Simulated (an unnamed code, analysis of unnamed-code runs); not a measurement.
Entries from a set of simulations; values are calculated unless marked as measured.

**An added hole started on O in MnSO4 (Cmcm)**

The cell holds 48 atoms: 8 Mn, 8 S and 32 O. Its edges and angles: a = 10.622 Å, b = 8.647 Å, c = 9.686 Å, α = 70.6°, β = 50.1°, γ = 59.3°. It derives from MnSO4 (space group Cmcm). Nearest the centre at fractional (0.750, 0.250, 0.500): O47 at 1.42 Å, O40 at 1.42 Å, S15 at 2.31 Å, S12 at 2.32 Å, O31 at 2.40 Å, O28 at 2.41 Å, Mn4 at 2.42 Å, Mn2 at 2.43 Å. The cell carries charge +1.

* method: plane-wave PAW DFT, PBEsol+U; relaxation of all atoms of a supercell at fixed charge in a uniform background; PAW set soft_1 (and 2 further levels or steps)
* program: the unnamed code and analysis of the unnamed code runs 0.2.0
* settings of one run: cutoff 420 eV, 1×1×1 k-mesh, smearing width 0.01 eV, sites (39, 46), host order antiferromagnetic in the unit cell, high spin, PAW set soft 1, cell from the host's, relaxed in a run of its own, Hubbard terms Mn d U_eff 4.5 eV; O p U_eff 5 eV
* cost: 2 runs, 6.1 min in all on 4 threads of Arm Neoverse V2, shared host (the runs of this entry)
* notes: The cell carries charge +1 in a uniform background. The run is spin-polarised, with a total moment of 1.00 μB a cell (absolute 38.95). One k-point samples the zone, so gaps and level spacings can miss the band edges. Keep in mind: sampling at the zone centre alone can move energies of charged and open-shell states by tenths of an eV or more in cells of this size; the images are only 8.6 Å apart; gap and trapping depend on the U chosen (Mn d 4.5 eV, O p 5.0 eV).
* carrier trapped on the chosen site: no
* size of the moment change on that site: 0.00 μB

With PBEsol+U (4.5, 5 eV) (Mn d 4.5 eV, O p 5.0 eV) the hole does not stay on the chosen O atom: it is spread over 6.9 atoms in effect, so no hop between such sites was computed. The magnetic order was assumed and need not be the ground state; parallel spins on neighbours help a carrier to spread. The search for lower electronic states was switched off. The largest change of moment is on Mn, not on O: at this level the hole prefers other orbitals than those of the trial site.

[Hosts, paths, dates, database ids (printed as entryN), source tags and the programs' standing remarks are cut or masked in the printed files.]
